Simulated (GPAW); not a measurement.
**C K-edge XANES of C on a N site in YN**

Aim: near-edge spectra at the defect, next to it and farther off in C on a N site in YN.

Program: GPAW 26.7.0. Level of theory: X-ray absorption from dipole matrix elements to empty bands, plane-wave PAW PBE. Results are calculated unless marked as measured.

Most raw output is cut from this account.

**1. The starting structure**

The cell holds 16 atoms: 8 Y, 1 C and 7 N. Cell: a = 6.897 Å, b = 6.897 Å, c = 6.897 Å, α = 60.0°, β = 60.0°, γ = 60.0°. It derives from YN. C on a N site, neutral, in a 16-site supercell of YN.

As a file:

```cif
data_structure
_symmetry_space_group_name_H-M 'P 1'
_symmetry_Int_Tables_number 1
_cell_length_a 6.8971
_cell_length_b 6.8971
_cell_length_c 6.8971
_cell_angle_alpha 60.000
_cell_angle_beta 60.000
_cell_angle_gamma 60.000
_cell_volume 232.00
loop_
_atom_site_label
_atom_site_type_symbol
_atom_site_fract_x
_atom_site_fract_y
_atom_site_fract_z
_atom_site_occupancy
Y1 Y 0.00000 0.00000 0.00000 1
Y2 Y 0.00000 0.00000 0.50000 1
Y3 Y 0.00000 0.50000 0.00000 1
Y4 Y 0.50000 0.00000 0.00000 1
Y5 Y 0.00000 0.50000 0.50000 1
Y6 Y 0.50000 0.00000 0.50000 1
Y7 Y 0.50000 0.50000 0.00000 1
Y8 Y 0.50000 0.50000 0.50000 1
C9 C 0.25000 0.25000 0.25000 1
N10 N 0.25000 0.25000 0.75000 1
N11 N 0.25000 0.75000 0.25000 1
N12 N 0.75000 0.25000 0.25000 1
N13 N 0.25000 0.75000 0.75000 1
N14 N 0.75000 0.25000 0.75000 1
N15 N 0.75000 0.75000 0.25000 1
N16 N 0.75000 0.75000 0.75000 1
```

**2. Relaxation**

The cell was built by hand, so its atoms are relaxed first: near-edge features follow bond lengths closely.

relax.py reads:

```python
import numpy as np
from ase import Atoms
from ase.parallel import parprint, paropen
from gpaw import GPAW, PW, FermiDirac, Mixer, MixerDif, setup_paths
from ase.optimize import BFGS

atoms = Atoms('Y8CN7',
    cell=[[0, 4.877, 4.877],
     [4.877, 0, 4.877],
     [4.877, 4.877, 0]],
    scaled_positions=[[0, 0, 0],
     [0, 0, 0.5],
     [0, 0.5, 0],
     [0.5, 0, 0],
     [0, 0.5, 0.5],
     [0.5, 0, 0.5],
     [0.5, 0.5, 0],
     [0.5, 0.5, 0.5],
     [0.25, 0.25, 0.25],
     [0.25, 0.25, 0.75],
     [0.25, 0.75, 0.25],
     [0.75, 0.25, 0.25],
     [0.25, 0.75, 0.75],
     [0.75, 0.25, 0.75],
     [0.75, 0.75, 0.25],
     [0.75, 0.75, 0.75]],
    magmoms=[0.0, 0.0, 0.0, 0.0, 0.0, 0.0, 0.0, 0.0, 0.5, 0.0, 0.0, 0.0, 0.0, 0.0, 0.0, 0.0],
    pbc=True)
atoms.calc = GPAW(legacy_gpaw=True, mode=PW(450, force_complex_dtype=True), xc='PBE', setups={},
    kpts={'size': (3, 3, 3), 'gamma': True}, occupations=FermiDirac(0.08),
    charge=0, mixer=MixerDif(0.05, 8, 50), maxiter=150,
    convergence={'density': 0.0001, 'eigenstates': 1e-6}, txt='relax.txt')
steps = []
opt = BFGS(atoms, logfile='-')
opt.attach(lambda: steps.append([atoms.get_potential_energy(), float(np.linalg.norm(atoms.get_forces(), axis=1).max())]))
done = opt.run(fmax=0.06, steps=35)
out = dict(done=bool(done), steps=steps, frac=atoms.get_scaled_positions().tolist())
import json
with paropen('out.json', 'w') as f:
    json.dump(out, f)
```

Started as:

```console
> OMP_NUM_THREADS=1 mpirun -n 4 gpaw python relax.py
```

Run time: 47 s. Hardware: 4 MPI ranks of AMD EPYC 9R45, shared host; peak memory 0.54 GiB.

In 2 steps the energy fell by 12 meV (energies extrapolated to zero smearing) and the largest force to 0.025 eV/Å. Atom 2 (Y; the text counts from 1, the script from 0) is among those that moved most, by 0.01 Å.

**3. Ground state of the crystal**

The ground state comes first: it tells whether the system has a gap, which decides how the excited electron is treated.

scf.py reads:

```python
import numpy as np
from ase import Atoms
from ase.parallel import parprint, paropen
from gpaw import GPAW, PW, FermiDirac, Mixer, MixerDif, setup_paths
from gpaw.test import gen
setup_paths.insert(0, '.')
gen('C', name='nch1s', xcname='PBE', corehole=(1, 0, 0), write_xml=True)
from gpaw.mpi import world
world.barrier()

atoms = Atoms('Y8CN7',
    cell=[[0, 4.877, 4.877],
     [4.877, 0, 4.877],
     [4.877, 4.877, 0]],
    scaled_positions=[[0, 0, 0],
     [0.9987173, 0.9987173, 0.5012827],
     [0.9987173, 0.5012827, 0.9987173],
     [0.5012827, 0.9987173, 0.9987173],
     [0.9987173, 0.5012827, 0.5012827],
     [0.5012827, 0.9987173, 0.5012827],
     [0.5012827, 0.5012827, 0.9987173],
     [0.5, 0.5, 0.5],
     [0.25, 0.25, 0.25],
     [0.2500067, 0.2500067, 0.7499933],
     [0.2500067, 0.7499933, 0.2500067],
     [0.7499933, 0.2500067, 0.2500067],
     [0.2500067, 0.7499933, 0.7499933],
     [0.7499933, 0.2500067, 0.7499933],
     [0.7499933, 0.7499933, 0.2500067],
     [0.75, 0.75, 0.75]],
    magmoms=[0.0, 0.0, 0.0, 0.0, 0.0, 0.0, 0.0, 0.0, 0.5, 0.0, 0.0, 0.0, 0.0, 0.0, 0.0, 0.0],
    pbc=True)
atoms.calc = calc = GPAW(legacy_gpaw=True, mode=PW(450, force_complex_dtype=True), xc='PBE', setups={8: 'nch1s'},
    kpts={'size': (3, 3, 3), 'gamma': True}, occupations=FermiDirac(0.05),
    charge=0, mixer=MixerDif(0.05, 8, 50), maxiter=150,
    convergence={'density': 0.0001, 'eigenstates': 1e-6}, txt='scf.txt')
energy = atoms.get_potential_energy() + calc.get_reference_energy()
ef = calc.get_fermi_level()
out = dict(energy=energy, fermi=ef, forces=atoms.get_forces().tolist(), magmoms=atoms.get_magnetic_moments().tolist())
parprint(f'all-electron energy {energy:.4f} eV, Fermi level {ef:.4f} eV')
ev = np.array([[calc.get_eigenvalues(k, s) for k in range(len(calc.get_ibz_k_points()))] for s in range(calc.get_number_of_spins())])
out['homo'], out['lumo'], out['counts'] = ev[ev < ef].max(), ev[ev > ef].min(), sorted(set((ev < ef).sum((0, 2)).tolist()))
out['filled'] = (ev[:, 0] < ef).sum(1).tolist()
import json
with paropen('out.json', 'w') as f:
    json.dump(out, f)
```

Started as:

```console
> OMP_NUM_THREADS=1 mpirun -n 4 gpaw python scf.py
```

The job ended after 28 s (4 MPI ranks; peak memory 0.54 GiB; 1.8 min of CPU time).

The mesh shows no gap, so the system is treated as a metal and the core electron is put at the Fermi level (neutral cell).

**4. Cell without a hole, the energy reference**

The photon energy needs a difference of total energies, so the cell and mesh of the coming hole run are first run without a hole.

scf.py, as its differences from that of step 3:

```diff
@@ -33,3 +33,3 @@
 atoms.calc = calc = GPAW(legacy_gpaw=True, mode=PW(450, force_complex_dtype=True), xc='PBE', setups={8: 'nch1s'},
-    kpts={'size': (3, 3, 3), 'gamma': True}, occupations=FermiDirac(0.05),
+    kpts={'size': (3, 3, 3), 'gamma': True}, occupations=FermiDirac(0.1),
     charge=0, mixer=MixerDif(0.05, 8, 50), maxiter=150,
```

The job ended after 29 s (4 MPI ranks; peak memory 0.54 GiB).

Reference energy: -748252.861 eV with the cores included.

**5. Spectrum with XCH, C atom 9**

The holes are 6.9 Å apart. In GPAW the data set carries the hole's charge, so charge=0 means a charged cell and charge=-1 a neutral one. The excited electron is kept in the cell, where it fills the lowest empty states and screens the hole. After the field has converged, empty bands are computed with the density fixed and the dipole matrix elements are summed.

The absorber has 6 Y at 2.45 Å (octahedral; the defect atom itself).

xas.py reads:

```python
import numpy as np
from ase import Atoms
from ase.parallel import parprint, paropen
from gpaw import GPAW, PW, FermiDirac, Mixer, MixerDif, setup_paths
from gpaw.test import gen
setup_paths.insert(0, '.')
gen('C', name='fch1s', xcname='PBE', corehole=(1, 0, 1), write_xml=True)
from gpaw.mpi import world
world.barrier()

atoms = Atoms('Y8CN7',
    cell=[[0, 4.877, 4.877],
     [4.877, 0, 4.877],
     [4.877, 4.877, 0]],
    scaled_positions=[[0, 0, 0],
     [0.9987173, 0.9987173, 0.5012827],
     [0.9987173, 0.5012827, 0.9987173],
     [0.5012827, 0.9987173, 0.9987173],
     [0.9987173, 0.5012827, 0.5012827],
     [0.5012827, 0.9987173, 0.5012827],
     [0.5012827, 0.5012827, 0.9987173],
     [0.5, 0.5, 0.5],
     [0.25, 0.25, 0.25],
     [0.2500067, 0.2500067, 0.7499933],
     [0.2500067, 0.7499933, 0.2500067],
     [0.7499933, 0.2500067, 0.2500067],
     [0.2500067, 0.7499933, 0.7499933],
     [0.7499933, 0.2500067, 0.7499933],
     [0.7499933, 0.7499933, 0.2500067],
     [0.75, 0.75, 0.75]],
    magmoms=[0.0, 0.0, 0.0, 0.0, 0.0, 0.0, 0.0, 0.0, 0.5, 0.0, 0.0, 0.0, 0.0, 0.0, 0.0, 0.0],
    pbc=True)
atoms.calc = calc = GPAW(legacy_gpaw=True, mode=PW(450, force_complex_dtype=True), xc='PBE', setups={8: 'fch1s'},
    kpts={'size': (3, 3, 3), 'gamma': True}, occupations=FermiDirac(0.1),
    charge=-1, mixer=MixerDif(0.05, 8, 50), maxiter=150,
    convergence={'density': 0.0001, 'eigenstates': 1e-6}, txt='scf.txt')
energy = atoms.get_potential_energy() + calc.get_reference_energy()
ef = calc.get_fermi_level()
out = dict(energy=energy, fermi=ef, forces=atoms.get_forces().tolist(), magmoms=atoms.get_magnetic_moments().tolist())
parprint(f'all-electron energy {energy:.4f} eV, Fermi level {ef:.4f} eV')
ev = np.array([[calc.get_eigenvalues(k, s) for k in range(len(calc.get_ibz_k_points()))] for s in range(calc.get_number_of_spins())])
out['homo'], out['lumo'], out['counts'] = ev[ev < ef].max(), ev[ev > ef].min(), sorted(set((ev < ef).sum((0, 2)).tolist()))
out['filled'] = (ev[:, 0] < ef).sum(1).tolist()

from ase.units import Ha
from gpaw.xas import dipole_matrix_elements
nb = int(calc.get_number_of_electrons() / 2) + 150
top, nb = nb, nb + 8 + nb // 12
nscf = calc.fixed_density(kpts={'size': (3, 3, 3), 'gamma': True}, nbands=nb,
    convergence={'bands': top, 'eigenstates': 5e-3}, maxiter=60, txt='nscf.txt')
cell = atoms.cell.array
ops = [cell.T @ U.T @ np.linalg.inv(cell.T) for U in nscf.wfs.kd.symmetry.op_scc]
E = np.arange(-6, 28, 0.1)
fwhm = np.interp(E, [4, 25], [0.9, 3.5])
Y, X, zero, highest = 0, 0, 1e9, 1e9
for spin in range(nscf.get_number_of_spins()):
    wfs = nscf.wfs
    mine = wfs.bd.get_slice()  # this rank's bands
    A = dipole_matrix_elements(wfs.setups[8])
    eps = np.zeros((wfs.kd.nibzkpts, nb))
    d = np.zeros((3, A.shape[1], wfs.kd.nibzkpts, nb), complex)
    for kpt in wfs.kpt_u:
        if kpt.s == spin and 8 in kpt.P_ani:
            eps[kpt.k, mine] = kpt.eps_n * Ha
            d[:, :, kpt.k, mine] = (kpt.weight * wfs.nspins / 2) ** 0.5 * np.inner(A, kpt.P_ani[8])
    world.sum(eps)
    world.sum(d)
    T = np.einsum('amkn,bmkn->abkn', d, d.conj()).real
    T = sum(np.einsum('ai,ijkn,bj->abkn', R, T, R) for R in ops) / len(ops)
    empty = eps > ef
    zero, highest = min(zero, eps[empty].min()), min(highest, eps[:, top - 1].min())
    lines = [(eps, T, empty)] if spin == 0 else lines + [(eps, T, empty)]
for eps, T, empty in lines:
    f = np.einsum('aakn->akn', T).reshape(3, -1)
    x = eps.ravel() - zero
    w = np.interp(x, E, fwhm) / 2.35482
    g = np.exp(-0.5 * ((E[:, None] - x) / w) ** 2) / (w * (2 * np.pi) ** 0.5)
    Y = Y + (f * empty.ravel()) @ g.T
    X = X + (f * ~empty.ravel()) @ g.T
out.update(E=E.round(2).tolist(), xas=Y.tolist(), xes=X.tolist(), zero=zero, valid=highest - zero, nk=len(eps), nb=nb)
for i in range(0, len(E), 10):
    parprint(f'{E[i]:7.2f}', *(f'{v:10.3e}' for v in Y[:, i]))
import json
with paropen('out.json', 'w') as f:
    json.dump(out, f)
```

Started as:

```console
> OMP_NUM_THREADS=1 mpirun -n 4 gpaw python xas.py
```

Run time: 60 s. Hardware: 4 MPI ranks; peak memory 0.75 GiB; 4 min of CPU time.

The C K spectrum, C atom 9, excited-electron core hole (neutral cell) (energy from the lowest empty level; intensity scaled to a mean of 1 over the first 20 eV):

| E (eV) | intensity |
| --- | --- |
| -2.0 | 0.00 |
| -1.0 | 0.00 |
| 0.0 | 0.00 |
| 1.0 | 0.17 |
| 2.0 | 0.53 |
| 3.0 | 0.56 |
| 4.0 | 1.29 |
| 5.0 | 1.01 |
| 6.0 | 2.22 |
| 7.0 | 1.59 |
| 8.0 | 1.19 |
| 9.0 | 1.69 |
| 10.0 | 2.18 |
| 11.0 | 1.45 |
| 12.0 | 1.28 |
| 13.0 | 1.34 |
| 14.0 | 0.88 |
| 15.0 | 0.66 |
| 16.0 | 0.62 |
| 17.0 | 0.44 |
| 18.0 | 0.26 |
| 19.0 | 0.29 |
| 20.0 | 0.41 |
| 21.0 | 0.51 |
| 22.0 | 0.67 |
| 23.0 | 0.93 |
| 24.0 | 1.25 |
| 25.0 | 1.53 |
| 26.0 | 1.55 |
| 27.0 | 1.23 |

Main maxima below 24 eV (height): 2.4 eV (0.71), 4.1 eV (1.33), 5.9 eV (2.25), 9.9 eV (2.19) and 12.6 eV (1.40). A K edge sees empty p states; the first features are C p mixed into the empty d states of the Y neighbours, and the broad ones above probably into the cations' higher empty bands.

The total-energy difference is 279.29 eV. The functional leaves an error of a few eV in such absolute values.

**6. Reference energy of the cell**

The absorbing element, whose data set is made anew, changes for the next run, so it gets a reference energy of its own.

scf.py, as its differences from that of step 4:

```diff
@@ -6,3 +6,3 @@
 setup_paths.insert(0, '.')
-gen('C', name='nch1s', xcname='PBE', corehole=(1, 0, 0), write_xml=True)
+gen('N', name='nch1s', xcname='PBE', corehole=(1, 0, 0), write_xml=True)
 from gpaw.mpi import world
@@ -32,3 +32,3 @@
     pbc=True)
-atoms.calc = calc = GPAW(legacy_gpaw=True, mode=PW(450, force_complex_dtype=True), xc='PBE', setups={8: 'nch1s'},
+atoms.calc = calc = GPAW(legacy_gpaw=True, mode=PW(450, force_complex_dtype=True), xc='PBE', setups={9: 'nch1s'},
     kpts={'size': (3, 3, 3), 'gamma': True}, occupations=FermiDirac(0.1),
```

Started as:

```console
> OMP_NUM_THREADS=1 mpirun -n 4 gpaw python scf.py
```

It took 45 s on 4 MPI ranks; peak memory 0.56 GiB; 3 min of CPU time.

Reference energy: -748252.862 eV with the cores included.

**7. Spectrum with XCH, N atom 16**

The holes are 6.9 Å apart. The excited electron is kept in the cell, where it fills the lowest empty states and screens the hole. After the field has converged, empty bands are computed with the density fixed and the dipole matrix elements are summed.

The absorber has 6 Y at 2.43 Å (octahedral; 4.9 Å from the defect atom).

xas.py, as its differences from that of step 5:

```diff
@@ -6,3 +6,3 @@
 setup_paths.insert(0, '.')
-gen('C', name='fch1s', xcname='PBE', corehole=(1, 0, 1), write_xml=True)
+gen('N', name='fch1s', xcname='PBE', corehole=(1, 0, 1), write_xml=True)
 from gpaw.mpi import world
@@ -32,3 +32,3 @@
     pbc=True)
-atoms.calc = calc = GPAW(legacy_gpaw=True, mode=PW(450, force_complex_dtype=True), xc='PBE', setups={8: 'fch1s'},
+atoms.calc = calc = GPAW(legacy_gpaw=True, mode=PW(450, force_complex_dtype=True), xc='PBE', setups={15: 'fch1s'},
     kpts={'size': (3, 3, 3), 'gamma': True}, occupations=FermiDirac(0.1),
@@ -58,3 +58,3 @@
     mine = wfs.bd.get_slice()  # this rank's bands
-    A = dipole_matrix_elements(wfs.setups[8])
+    A = dipole_matrix_elements(wfs.setups[15])
     eps = np.zeros((wfs.kd.nibzkpts, nb))
@@ -62,5 +62,5 @@
     for kpt in wfs.kpt_u:
-        if kpt.s == spin and 8 in kpt.P_ani:
+        if kpt.s == spin and 15 in kpt.P_ani:
             eps[kpt.k, mine] = kpt.eps_n * Ha
-            d[:, :, kpt.k, mine] = (kpt.weight * wfs.nspins / 2) ** 0.5 * np.inner(A, kpt.P_ani[8])
+            d[:, :, kpt.k, mine] = (kpt.weight * wfs.nspins / 2) ** 0.5 * np.inner(A, kpt.P_ani[15])
     world.sum(eps)
```

Started as:

```console
> OMP_NUM_THREADS=1 mpirun -n 4 gpaw python xas.py
```

Elapsed: 57 s, on 4 MPI ranks; peak memory 0.76 GiB; 3.8 min of CPU time.

The N K spectrum, N atom 16, excited-electron core hole (neutral cell) (energy from the lowest empty level; intensity scaled to a mean of 1 over the first 20 eV):

| E (eV) | intensity |
| --- | --- |
| -2.0 | 0.00 |
| -1.5 | 0.00 |
| -1.0 | 0.00 |
| -0.5 | 0.04 |
| 0.0 | 0.09 |
| 0.5 | 0.10 |
| 1.0 | 0.30 |
| 1.5 | 0.48 |
| 2.0 | 0.83 |
| 2.5 | 0.88 |
| 3.0 | 1.13 |
| 3.5 | 1.83 |
| 4.0 | 1.94 |
| 4.5 | 1.45 |
| 5.0 | 2.35 |
| 5.5 | 2.53 |
| 6.0 | 1.51 |
| 6.5 | 1.05 |
| 7.0 | 0.87 |
| 7.5 | 0.85 |
| 8.0 | 1.19 |
| 8.5 | 1.69 |
| 9.0 | 2.05 |
| 9.5 | 2.12 |
| 10.0 | 1.86 |
| 10.5 | 1.37 |
| 11.0 | 1.03 |
| 11.5 | 1.01 |
| 12.0 | 1.15 |
| 12.5 | 1.20 |
| 13.0 | 1.08 |
| 13.5 | 0.86 |
| 14.0 | 0.66 |
| 14.5 | 0.53 |
| 15.0 | 0.49 |
| 15.5 | 0.48 |
| 16.0 | 0.47 |
| 16.5 | 0.42 |
| 17.0 | 0.34 |
| 17.5 | 0.27 |
| 18.0 | 0.24 |
| 18.5 | 0.26 |
| 19.0 | 0.31 |
| 19.5 | 0.39 |
| 20.0 | 0.47 |
| 20.5 | 0.56 |
| 21.0 | 0.68 |
| 21.5 | 0.84 |
| 22.0 | 1.04 |
| 22.5 | 1.25 |
| 23.0 | 1.45 |
| 23.5 | 1.61 |
| 24.0 | 1.71 |
| 24.5 | 1.75 |
| 25.0 | 1.69 |
| 25.5 | 1.56 |
| 26.0 | 1.37 |
| 26.5 | 1.14 |
| 27.0 | 0.93 |
| 27.5 | 0.75 |

Main maxima below 24 eV (height): 3.8 eV (2.06), 5.3 eV (2.70), 9.4 eV (2.14) and 12.4 eV (1.21). A K edge sees empty p states; the first features are N p mixed into the empty d states of the Y neighbours, and the broad ones above probably into the cations' higher empty bands.

The total-energy difference is 395.62 eV. The functional leaves an error of a few eV in such absolute values.

**8. Runs not followed above**

These runs aren't followed: redraws of a spectrum that repeat one shown, runs with a planted fault or a state judged unsound, or a program's part that gave no sound spectrum.

| program | step | status | elapsed |
| --- | --- | --- | --- |
| GPAW | spectrum with XCH | converged | 1.7 min |

**9. What came out**

| Item | Value |
| --- | --- |
| absorber and edge | C K, atom 9 of the ground-state input (counted from 1) |
| surroundings | 6 Y at 2.45 Å (octahedral; the defect atom itself) |
| highest intensity below 16 eV | 5.9 eV above the zero, height 2.25 |
| photon energy of the zero (spin-polarised hole, raw) | 279.3 eV (uncertain by a few eV) |

**Reading.** The C K edge of atom 9, with 6 Y at 2.45 Å (octahedral; the defect atom itself), has its highest intensity of the first 16 eV at 5.9 eV above the zero, near 285 eV in photon energy (uncertain by a few eV), 2.2 times the mean level of the first 20 eV (Gaussian full width 0.9 eV up to 4 eV, rising linearly to 3.5 eV at 25 eV). The hole lies in one spin channel, while the script sums the empty states of both and takes the lower zero; where the two channels are split, this blurs and shifts the curve. The starting moments shrank to 0.00 μB or less, so this is hardly a magnetic state. In so small a cell the defects form an ordered array, and no site is far from one. The mesh is coarse (0.37 Å⁻¹ between points), so small maxima may be mesh ripples. Lifetime broadening is put in by hand, and intensities beyond about 20 eV depend on it and on the partial waves.

[Logs are printed without paths, hosts, clocks, repeated set-up lines and the standing remarks that a program may print on its own settings, such as how far it seeks lower states.]

[Hosts, paths, dates, database ids (printed as entryN), source tags and the programs' standing remarks are cut or masked in the printed files.]

[Lists of maxima count a maximum above −3 eV only where it reaches 4 % of the highest in the window and stands out from its surroundings by 2 % of it (1.5 % where it reaches 55 %); shoulders and weaker maxima are passed over, and of the rest the first, up to two pre-edge ones and the few strongest are named.]
